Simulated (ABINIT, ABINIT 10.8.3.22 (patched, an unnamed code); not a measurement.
**RbBr (Fm-3m): G0W0 on several meshes in ABINIT**

How does the mesh move the gap of RbBr (Fm-3m)?

Program: ABINIT 10.8.3.22 (patched build). Level of theory: PBE and many-body steps on it, plane waves. Results are calculated unless marked as measured.

The database entry behind the starting cell differs from later determinations by our own check (about 0.5 % short), so it need not match the best structure at ambient conditions.

## Step 1: The structure

It takes space group Fm-3m (No. 225, cubic). The conventional cell has a = 6.854 Å, b = 6.854 Å, c = 6.854 Å, α = 90.00°, β = 90.00°, γ = 90.00°. Nearest to Rb lie 6 Br at 3.43 Å. Br has 6 Rb at 3.43 Å nearest. Farther neighbours and most contacts between anions are not listed.

The cell and positions come from the Crystallography Open Database and are kept as given unless a step says otherwise.

## Step 2: Empty states on the mesh, 4×4×4 mesh, 150 bands

This step: ABINIT 10.8.3.22 (patched build); DFT, PBE, plane waves, norm-conserving pseudopotentials.

The sums over transitions need many empty states on a uniform mesh; this step solves for them.

File run.abi:

```
acell 3*1.0 Angstrom
rprim 
  0.000000000000 3.427000000000 3.427000000000
  3.427000000000 0.000000000000 3.427000000000
  3.427000000000 3.427000000000 -0.000000000000
ntypat 2
znucl 37 35
natom 2
typat 1 2
xred 
  0.000000000000 0.000000000000 0.000000000000
  0.500000000000 0.500000000000 0.500000000000
pp_dirpath "pseudos"
pseudos "Rb.upf, Br.upf"
ecut 19
ngkpt 4 4 4
nshiftk 1
shiftk 0 0 0
kptopt 1
chksymbreak 0
iscf -2
irdden 1
istwfk *1
nband 150
nbdbuf 12
tolwfr 1e-09
nstep 60
prtvol 0
indata_prefix "in"
outdata_prefix "out"
tmpdata_prefix "tmp"
```

Started as:

```
abinit run.abi > log
```

Numbers of over 12 decimals in the logs are rounded to 6 here.

The program printed:

```text
.Version 10.8.3.22 of ABINIT. v10.8.2 released Aug 2026.

 Symmetries : space group Fm -3 m (#225); Bravais cF (face-center cubic)
[... echo of the input left out ...]
== DATASET  1 ==================================================================
-   mpi_nproc: 1, omp_nthreads: -1 (-1 if OMP is not activated)

--- !DatasetInfo
iteration_state: {dtset: 1, }
dimensions: {natom: 2, nkpt: 8, mband: 150, nsppol: 1, nspinor: 1, nspden: 1, mpw: 2180, }
cutoff_energies: {ecut:  19.0, pawecutdg:  -1.0, }
[...]
2.66808    2.66808    2.67537    2.67537    2.67537    2.67807    2.67807    2.67807
   2.69474    2.69474    2.69812    2.69812    2.69812    2.75193    2.84100    2.84101
   2.84102    2.84934    2.88254    2.91492    2.91569    2.92434
 prteigrs : prtvol=0 or 1, do not print more k-points.

== END DATASET(S) ==============================================================
================================================================================

 -outvars: echo values of variables after computation  --------
            nband         150
             nkpt           8
          spgroup         225
 [... the other variables as echoed above ...]

 Calculation completed.
```

The job ended after 69 s (1 MPI rank of Arm Neoverse V2, shared host; peak memory 0.1 GiB).

This step gave:

- gap: 4.364 eV
- k of the valence top: 0, 0, 0
- k of the conduction bottom: 0, 0, 0
- least direct gap: 4.364 eV
- k points computed: 8
- lowest point of the top converged band, above the valence top: 74.3693 eV

On this mesh the gap is 4.364 eV.

The density comes from a self-consistent run that is not shown.

## Step 3: Screening, 4×4×4 mesh, 61 bands, screening to 114.3 eV

The RPA dielectric matrix is built and inverted for each q.

This step: RPA screening on PBE, plane waves, norm-conserving pseudopotentials.

run.abi: that of step 2 with these lines changed.

```diff
@@ -20,10 +20,11 @@
 chksymbreak 0
-iscf -2
-irdden 1
 istwfk *1
-nband 150
-nbdbuf 12
-tolwfr 1e-09
-nstep 60
-prtvol 0
+occopt 1
+irdwfk 1
+optdriver 3
+nband 61
+ecuteps 4.2
+inclvkb 2
+awtr 1
+symchi 1
 indata_prefix "in"
```

Started as:

```
abinit run.abi > log
```

The program printed:

```text
.Version 10.8.3.22 of ABINIT. v10.8.2 released Aug 2026.

 Symmetries : space group Fm -3 m (#225); Bravais cF (face-center cubic)
[... echo of the input left out ...]
== DATASET  1 ==================================================================
-   mpi_nproc: 1, omp_nthreads: -1 (-1 if OMP is not activated)

--- !DatasetInfo
iteration_state: {dtset: 1, }
dimensions: {natom: 2, nkpt: 8, mband: 61, nsppol: 1, nspinor: 1, nspden: 1, mpw: 2180, }
cutoff_energies: {ecut:  19.0, pawecutdg:  -1.0, }
electrons: {nelect:   1.60000000E+01, charge:   0.00000000E+00, occopt:   1.00000000E+00, tsmear:   1.00000000E-02, }

 SCREENING: Calculation of the susceptibility and dielectric matrices

 Based on a program developped by R.W. Godby, V. Olevano, G. Onida, and L. Reining.
 Incorporated in ABINIT by V. Olevano, G.-M. Rignanese, and M. Torrent.
.Using double precision arithmetic ; gwpc =  8

[... cell and pseudopotentials left out ...]
--------------------------------------------------------------------------------

 ==== K-mesh for the wavefunctions ====
 Number of points in the irreducible wedge :     8
[... list of points left out ...]
 Together with 48 symmetry operations and time-reversal symmetry
 yields    64 points in the full Brillouin Zone.

 ==== Q-mesh for the screening function ====
 Number of points in the irreducible wedge :     8
[... list of points left out ...]
 Together with 48 symmetry operations and time-reversal symmetry
 yields    64 points in the full Brillouin Zone.

 setmesh: FFT mesh size selected  =    27x   27x   27
          total number of points  =        19683

 vcoul_init : cutoff-mode = AUXILIARY_FUNCTION
 q-points for optical limit:   1
     1)      0.000010    0.000020    0.000030

- screening: taking advantage of time-reversal symmetry
- Maximum band index for partially occupied states nbvw = 8
- Remaining bands to be divided among processors   nbcw = 53
- Number of bands treated by each node ~53

 Number of electrons calculated from density =   16.0000; Expected =   16.0000
 average of density, n =  0.029454
 r_s =    2.0087
 omega_plasma =   16.5551 [eV]

 calculating chi0 at frequencies [eV] :
  1    0.000000E+00    0.000000E+00
  2    0.000000E+00    1.655507E+01

--------------------------------------------------------------------------------
  q-point number  1        q = ( 0.000000, 0.000000, 0.000000) [r.l.u.]
--------------------------------------------------------------------------------
[... chi0 elements left out ...]
 For q-point:  0.000010 0.000020 0.000030
  dielectric constant =   2.3578
  dielectric constant without local fields =   2.8343

  Average fulfillment of the sum rule on Im[epsilon] for q-point    1 :     69.84  [%]
[... wings left out ...]
  q-point number  2        q = ( 0.250000, 0.000000, 0.000000) [r.l.u.]
--------------------------------------------------------------------------------
[... chi0 elements left out ...]
  Average fulfillment of the sum rule on Im[epsilon] for q-point    2 :     86.40  [%]

 [... 6 further q-points ...]
```

Wall time 25 s (1 MPI rank); peak memory 0.23 GiB.

Numbers from this step:

```
ε∞ with local fields, on this mesh, along the program's q direction : 2.358
the same without local fields                                       : 2.834
plasma frequency                                                    : 16.56 eV
plane waves in the screening matrix                                 : 229
```

Local fields lower ε∞ by 17 %.

## Step 4: 4×4×4

The self-energy is evaluated for the states that the input lists, and the levels follow from it, in one-shot runs by the linearised quasiparticle equation.

This step: G0W0 on PBE, plane waves, norm-conserving pseudopotentials.

run.abi: that of step 3 with these lines changed.

```diff
@@ -23,8 +23,15 @@
 irdwfk 1
-optdriver 3
+optdriver 4
 nband 61
+gwcalctyp 0
+ecutsigx 19
+symsigma 1
+nkptgw 1
+kptgw 
+  0.0000000000 0.0000000000 0.0000000000
+bdgw 
+  6 12
 ecuteps 4.2
-inclvkb 2
-awtr 1
-symchi 1
+irdscr 1
+ppmodel 1
 indata_prefix "in"
```

Started as:

```
abinit run.abi > log
```

The program printed:

```text
.Version 10.8.3.22 of ABINIT. v10.8.2 released Aug 2026.

 Symmetries : space group Fm -3 m (#225); Bravais cF (face-center cubic)
[... echo of the input left out ...]
== DATASET  1 ==================================================================
-   mpi_nproc: 1, omp_nthreads: -1 (-1 if OMP is not activated)

--- !DatasetInfo
iteration_state: {dtset: 1, }
dimensions: {natom: 2, nkpt: 8, mband: 61, nsppol: 1, nspinor: 1, nspden: 1, mpw: 2180, }
cutoff_energies: {ecut:  19.0, pawecutdg:  -1.0, }
electrons: {nelect:   1.60000000E+01, charge:   0.00000000E+00, occopt:   1.00000000E+00, tsmear:   1.00000000E-02, }

 SIGMA: Calculation of the GW corrections

 Based on a program developped by R.W. Godby, V. Olevano, G. Onida, and L. Reining.
 Incorporated in ABINIT by V. Olevano, G.-M. Rignanese, and M. Torrent.
.Using double precision arithmetic ; gwpc =  8

[... cell and pseudopotentials left out ...]
--------------------------------------------------------------------------------

 ==== K-mesh for the wavefunctions ====
 Number of points in the irreducible wedge :     8
[... list of points left out ...]
 Together with 48 symmetry operations and time-reversal symmetry
 yields    64 points in the full Brillouin Zone.

 ==== Q-mesh for screening function ====
 Number of points in the irreducible wedge :     8
[... list of points left out ...]
 Together with 48 symmetry operations and time-reversal symmetry
 yields    64 points in the full Brillouin Zone.

 vcoul_init : cutoff-mode = AUXILIARY_FUNCTION
 q-points for optical limit:   1
     1)      0.000010    0.000020    0.000030
 setmesh: FFT mesh size selected  =    36x   36x   36
          total number of points  =        46656

 Number of electrons calculated from density =   16.0000; Expected =   16.0000
 average of density, n =  0.029454
 r_s =    2.0087
 omega_plasma =   16.5551 [eV]

 === KS Band Gaps ===
  >>>> For spin  1
   Minimum direct gap =   4.3636 [eV], located at k-point      :   0.0000  0.0000  0.0000
   Fundamental gap    =   4.3636 [eV], Top of valence bands at :   0.0000  0.0000  0.0000
                                       Bottom of conduction at :   0.0000  0.0000  0.0000
 SIGMA fundamental parameters:
 PLASMON POLE MODEL  1
 number of plane-waves for SigmaX                 2109
 number of plane-waves for SigmaC and W            229
 number of plane-waves for wavefunctions          2109
 number of bands                                    61
 number of independent spin polarizations            1
 number of spinorial components                      1
 number of k-points in IBZ                           8
 number of q-points in IBZ                           8
 number of symmetry operations                      48
 number of k-points in BZ                           64
 number of q-points in BZ                           64
 number of frequencies for dSigma/dE                 9
 frequency step for dSigma/dE [eV]                0.25
 number of omega for Sigma on real axis              0
 max omega for Sigma on real axis  [eV]           0.00
 zcut for avoiding poles [eV]                     0.10

 EPSILON^-1 parameters (SCR file):
 dimension of the eps^-1 matrix on file            229
 dimension of the eps^-1 matrix used               229
 number of plane-waves for wavefunctions          2109
 number of bands                                    61
 number of q-points in IBZ                           8
 number of frequencies                               2
 number of real frequencies                          1
 number of imag frequencies                          1

 matrix elements of self-energy operator (all in [eV])

 Perturbative Calculation

--- !SelfEnergy_ee
iteration_state: {dtset: 1, }
kpoint     : [   0.000,    0.000,    0.000, ]
spin       : 1
KS_gap     :    4.364
QP_gap     :    6.547
Delta_QP_KS:    2.183
data: !SigmaeeData |
     Band     E0 <VxcDFT>   SigX SigC(E0)      Z dSigC/dE  Sig(E)    E-E0       E
        6  -1.042 -12.668 -16.491   2.057   0.817  -0.225 -14.110  -1.442  -2.484
        7  -1.042 -12.668 -16.491   2.057   0.817  -0.225 -14.110  -1.442  -2.484
        8  -1.042 -12.668 -16.491   2.057   0.817  -0.225 -14.110  -1.442  -2.484
        9   3.322  -6.375  -2.894  -2.629   0.870  -0.150  -5.634   0.741   4.063
       10   6.243  -7.381  -3.248  -2.645   0.866  -0.155  -6.094   1.287   7.530
       11   6.243  -7.381  -3.248  -2.645   0.866  -0.155  -6.094   1.287   7.530
       12   6.243  -7.381  -3.248  -2.645   0.866  -0.155  -6.094   1.287   7.530

== END DATASET(S) ==============================================================
================================================================================

 -outvars: echo values of variables after computation  --------
           etotal      0.0000000000E+00
            nband          61
             nkpt           8
          spgroup         225
 [... the other variables as echoed above ...]

 Calculation completed.
```

It took 8.9 s on 1 MPI rank; peak memory 0.26 GiB.

This step gave:

```
G0W0 gap on the points computed              : 6.547 eV
starting gap on the mesh                     : 4.364 eV
k of the valence top                         : 0, 0, 0
k of the conduction bottom                   : 0, 0, 0
Z at the valence top                         : 0.817
Z at the conduction bottom                   : 0.87
least direct G0W0 gap on the computed points : 6.547 eV
```

The gap on the mesh goes from 4.36 eV to 6.55 eV, a correction of +2.18 eV.

## Step 5: Empty states on the mesh, 2×2×2 mesh, 67 bands

This step: DFT, PBE, plane waves, norm-conserving pseudopotentials.

run.abi: that of step 4 with these lines changed.

```diff
@@ -15,3 +15,3 @@
 ecut 19
-ngkpt 4 4 4
+ngkpt 2 2 2
 nshiftk 1
@@ -20,18 +20,10 @@
 chksymbreak 0
+iscf -2
+irdden 1
 istwfk *1
-occopt 1
-irdwfk 1
-optdriver 4
-nband 61
-gwcalctyp 0
-ecutsigx 19
-symsigma 1
-nkptgw 1
-kptgw 
-  0.0000000000 0.0000000000 0.0000000000
-bdgw 
-  6 12
-ecuteps 4.2
-irdscr 1
-ppmodel 1
+nband 67
+nbdbuf 6
+tolwfr 1e-09
+nstep 60
+prtvol 0
 indata_prefix "in"
```

Started as:

```
abinit run.abi > log
```

The program printed:

```text
.Version 10.8.3.22 of ABINIT. v10.8.2 released Aug 2026.

 Symmetries : space group Fm -3 m (#225); Bravais cF (face-center cubic)
[... echo of the input left out ...]
== DATASET  1 ==================================================================
-   mpi_nproc: 1, omp_nthreads: -1 (-1 if OMP is not activated)

--- !DatasetInfo
iteration_state: {dtset: 1, }
dimensions: {natom: 2, nkpt: 3, mband: 67, nsppol: 1, nspinor: 1, nspden: 1, mpw: 2164, }
cutoff_energies: {ecut:  19.0, pawecutdg:  -1.0, }
[...]
1.18933    1.19094    1.22369    1.22369    1.22369    1.27014    1.27014    1.27014
   1.29292    1.29292    1.32167    1.36008    1.36008    1.46853    1.46853    1.46853
   1.71110    1.71569    1.71585
 prteigrs : prtvol=0 or 1, do not print more k-points.

== END DATASET(S) ==============================================================
================================================================================

 -outvars: echo values of variables after computation  --------
            nband          67
             nkpt           3
          spgroup         225
 [... the other variables as echoed above ...]

 Calculation completed.
```

The job ended after 9.5 s (1 MPI rank; peak memory 0.06 GiB).

Numbers from this step:

| Quantity | Value |
| --- | --- |
| gap | 4.364 eV |
| k of the valence top | 0, 0, 0 |
| k of the conduction bottom | 0, 0, 0 |
| least direct gap | 4.364 eV |
| k points computed | 3 |
| lowest point of the top converged band, above the valence top | 38.05 eV |

On this mesh the gap is 4.364 eV.

[end of part 1 of 2]

[Paths, hosts, dates, memory and timing lines, banners, echoed tables and standing remarks are left out of the program output.]

[Logs are printed without paths, hosts, clocks, repeated set-up lines and the standing remarks that a program may print on its own settings, such as how far it seeks lower states.]

[Runs of the session that timed out or met a known fault of the program may be left out.]

[Hosts, paths, dates, database ids (printed as entryN), source tags and the programs' standing remarks are cut or masked in the printed files.]

[G0W0 gaps are taken among the corrected bands and points alone; a level outside them can change the order at an edge.]

[Where the unnamed code stands beside ABINIT at settings called matched, ABINIT's density can come from a denser mesh and the files from another edition; pairs whose starting gaps differed by over 0.03 eV were left out, so agreement reads better than it is.]
